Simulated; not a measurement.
# Computing U for Eu in EuAl4

Aim: a Hubbard U for Eu in EuAl4 from linear response.

Main program and level: unnamed code; functionals named at each step; plane waves, U on orthogonalised atomic orbitals unless named otherwise, collinear spin, no spin–orbit coupling.

Report form: the programs' logs are mostly left out.

**1. Set-up**

Symmetry: I4/mmm, No. 139, tetragonal system. The conventional cell has a = 4.336 Å, b = 4.336 Å, c = 11.192 Å, α = 90.00°, β = 90.00°, γ = 90.00°. Eu has 16 Al at 3.32 to 3.54 Å nearest. Nearest to Al lie 8 Al at 2.65 to 3.07 Å and 4 Eu at 3.54 Å. Al has 5 Al at 2.56 to 2.65 Å and 4 Eu at 3.32 Å nearest. Farther neighbours are not listed.

The cell comes from a database of computed structures, and need not be the one that the compound takes in experiment.

**2. The reference order**

The response depends on the magnetic state, so a state is chosen first, with a typed U.

2 starts were run under PBE with U = 6.12 eV on Eu f, ortho-atomic projectors; the lowest per atom is taken, and its run is shown. Energies are taken at zero occupation width.

Contents of input.yaml:

```yaml
crystal:
  lattice:
    - [-4.3358721, 4.3358721, 11.19192152]
    - [0.0, 0.0, 11.19192152]
    - [0.0, 4.3358721, 0.0]
  atoms:
    - { symbol: Eu, position: [0.0, 0.0, 0.0], spin: 7.0 }
    - { symbol: Eu, position: [0.5, 0.0, 0.0], spin: -7.0 }
    - { symbol: Al, position: [0.0, 0.25, 0.5] }
    - { symbol: Al, position: [0.5, 0.25, 0.5] }
    - { symbol: Al, position: [0.5, 0.75, 0.5] }
    - { symbol: Al, position: [0.0, 0.75, 0.5] }
    - { symbol: Al, position: [0.0, 0.61421814, 0.0] }
    - { symbol: Al, position: [0.5, 0.61421814, 0.0] }
    - { symbol: Al, position: [0.0, 0.38578186, 0.0] }
    - { symbol: Al, position: [0.5, 0.38578186, 0.0] }
magnetization:
  spin_polarized: true
kpoints:
  mp_grid: { grid: [10, 10, 10] }
hamiltonian:
  xc: pbe
  hubbard:
    sites: [{ species: Eu, l: f, u_eff: 6.12 }]
    projectors: ortho-atomic
scf:
  occupations: { method: fermi_dirac, width: 0.1 }
output:
  eigenvalues: true
  write_density: true
  write_potential: true
  elf: true
  volumetric_format: npy
```

Run with:

```
dft run input.yaml --threads 4 --pin off --max-ram 8192MiB --backend cpu --events-out ev --progress --plain --runs-dir out
```

Run time: 6.1 min. Hardware: 4 threads of Arm Neoverse N1, shared host; peak memory 2.4 GiB; 23 min of CPU time.

```tsv
start	atoms	final state	energy (meV an atom)
parallel +	5	ferromagnetic	0.2
compensated q=(1/2,1/2,1/2) +−	10	antiferromagnetic	0.0
```

Spin moment in the sphere by atom:

```tsv
atom	spin moment in the sphere (μB)
Eu1	6.94
Eu2	-6.94
Al3	0.00
Al4	0.00
Al5	0.00
Al6	0.00
Al7	0.00
Al8	0.00
Al9	0.00
Al10	0.00
```

Spin density of the compensated q=(1/2,1/2,1/2) +− start:

Spin density in the ab plane at fractional z = 0.000, with atoms of Eu and Al within 0.2 Å of it.

Ten even steps from '0' (-13 e/Å³) to '9' (13 e/Å³), each cell a mean:
```
996555555444444443003444444555555556
567555555544444444432444444455555555
555555555544444444444444444455555555
555555555554445544444444444445554455
555555555555445554444444444444554445
455555555555544555544444444444455444
445555555555554455554444444444445544
444555555555555445555444444444444554
544445555555554444455554444444445555
555444555555554444444555444444445555
555555555455554444444444444544445555
555555555444445444444444444555554555
555544555544444444444455444455555555
555544444444444444444455555555555555
555544444444455554444455555555544445
555544444444445555444455555555554444
445544444444444455554455555555555544
444554444444444445555445555555555554
444455444444444444555544555555555555
554445544444444444445554455555555555
555545554444444444444454445555555555
555555555444444344444444444555555655
555555555444444312444444444555555687
965555555544444430034444444455555569
```
Columns run along a (12.8 Å), rows up along b (11.2 Å). Atoms in or near the plane, at fractional coordinates: Eu at (0.00, 0.00), Eu at (0.50, 0.00), Al at (0.00, 0.61), Al at (0.50, 0.61), Al at (0.00, 0.39), Al at (0.50, 0.39).

**3. PBE**

A run without U, to see what the plain functional makes of this start.

Changes to input.yaml since step 2:

```diff
@@ -6,4 +6,4 @@
   atoms:
-    - { symbol: Eu, position: [0.0, 0.0, 0.0], spin: 7.0 }
-    - { symbol: Eu, position: [0.5, 0.0, 0.0], spin: -7.0 }
+    - { symbol: Eu, position: [0.0, 0.0, 0.0], spin: 7.6 }
+    - { symbol: Eu, position: [0.5, 0.0, 0.0], spin: -7.6 }
     - { symbol: Al, position: [0.0, 0.25, 0.5] }
@@ -22,5 +22,2 @@
   xc: pbe
-  hubbard:
-    sites: [{ species: Eu, l: f, u_eff: 6.12 }]
-    projectors: ortho-atomic
 scf:
@@ -29,5 +26 @@
   eigenvalues: true
-  write_density: true
-  write_potential: true
-  elf: true
-  volumetric_format: npy
```

The job ended after 2 min (4 threads; peak memory 1.8 GiB).

This step gave:

```yaml
magnetization: 0 μB
final_state: antiferromagnetic
largest_moment: 6.76 μB
```

**4. PBE, one cell**

The cheapest recipe shifts the site in the one cell.

Changes to input.yaml since step 3:

```diff
@@ -19,5 +19,8 @@
 kpoints:
-  mp_grid: { grid: [10, 10, 10] }
+  mp_grid: { grid: [9, 9, 9] }
 hamiltonian:
   xc: pbe
+  hubbard:
+    sites: [{ species: Eu, l: f, u_eff: linear-response }]
+    projectors: ortho-atomic
 scf:
```

It took 5.3 min on 4 threads; peak memory 2 GiB.

Site by site:

```tsv
site	electrons	χ₀ (1/eV)	χ (1/eV)	U (eV)
Eu1	6.777	-0.6611	-0.1157	7.12
Eu2	6.777	-0.6611	-0.1157	7.12
```

For Eu1 the on-site elements alone give 1/χ₀ − 1/χ = 7.13 eV, the inverses of the full matrices 7.09 eV, and the program reports 7.12 eV, after an interpolation towards a dense mesh that it makes on unshifted meshes and on single cells of several shells. The state, moments and gap printed next belong to the closing SCF at this U.

Numbers from this step:

```
magnetization  : 0 μB
final state    : antiferromagnetic
largest moment : 6.952 μB
```

U on Eu is 7.12 eV. All images of the site are shifted together here, so the value is not converged.

**5. PBE, q-mesh 2×2×2**

A mesh of wavevectors stands for a supercell in which the shifted site is farther from its images.

Changes to input.yaml since step 4:

```diff
@@ -19,3 +19,3 @@
 kpoints:
-  mp_grid: { grid: [9, 9, 9] }
+  mp_grid: { grid: [10, 10, 10] }
 hamiltonian:
@@ -25,2 +25,3 @@
     projectors: ortho-atomic
+    lr: { qmesh: [2, 2, 2] }
 scf:
```

The job ended after 32 min (4 threads; peak memory 6.1 GiB).

The run was stopped unfinished when the time set aside for it ran out, so what it printed is not taken as a result.

**6. PBE, q-mesh 2×2×2**

This input is changed on purpose, to see how the response run answers a poor choice.

Changes to input.yaml since step 5:

```diff
@@ -19,3 +19,3 @@
 kpoints:
-  mp_grid: { grid: [10, 10, 10] }
+  mp_grid: { grid: [14, 14, 14] }
 hamiltonian:
@@ -26,4 +26,6 @@
     lr: { qmesh: [2, 2, 2] }
+    lr_supercell: 2
 scf:
   occupations: { method: fermi_dirac, width: 0.1 }
+  max_iter: 100
 output:
```

It took 0.05 s on 4 threads; peak memory 0.031 GiB.

The program refused the input before any cycle.

The program's message: “Error: hamiltonian.hubbard.lr.qmesh with hamiltonian.hubbard.lr_supercell — the two are ways to one end, a shift with its images far off; keep one of them”

The fault put into the input: a supercell beside a q mesh.

**7. All values together**

2 further runs (PBE, shifted q-mesh 2×2×2 and PBE, one cell, self-consistent) did not converge, ran out of time or were refused, and are not shown.

```tsv
run	k-mesh	state of the response	U(Eu) (eV)	largest moment at that U (μB)	CPU time
PBE	10×10×10	-	0	6.76	7.3 min
PBE, one cell	9×9×9	chosen order	7.12	6.95	18 min
```

**8. Results**

| Quantity | Value |
| --- | --- |
| U(Eu) | 7.12 eV |

What this shows: Linear response puts U for Eu in EuAl4 at 7.1 eV (PBE, one cell); no second recipe is at hand, so this account does not test its convergence. On one cell a shifted site acts on its own images, and only a mesh of wavevectors or a supercell can show how far that value is converged. The magnetic states on which the responses were measured: chosen order; 2 starts finished among the 2 run to choose the order.

[Logs and program files are shortened in this print: banners, set-up blocks, solver, clock and traceback lines can be left out without a mark of their own.]

[Logs are printed without paths, hosts, clocks, repeated set-up lines and the standing remarks that a program may print on its own settings, such as how far it seeks lower states.]

[Hosts, paths, dates, database ids (printed as entryN), source tags and the programs' standing remarks are cut or masked in the printed files.]

[Where a cell is said to come from a database of computed structures, the database is the Materials Project.]
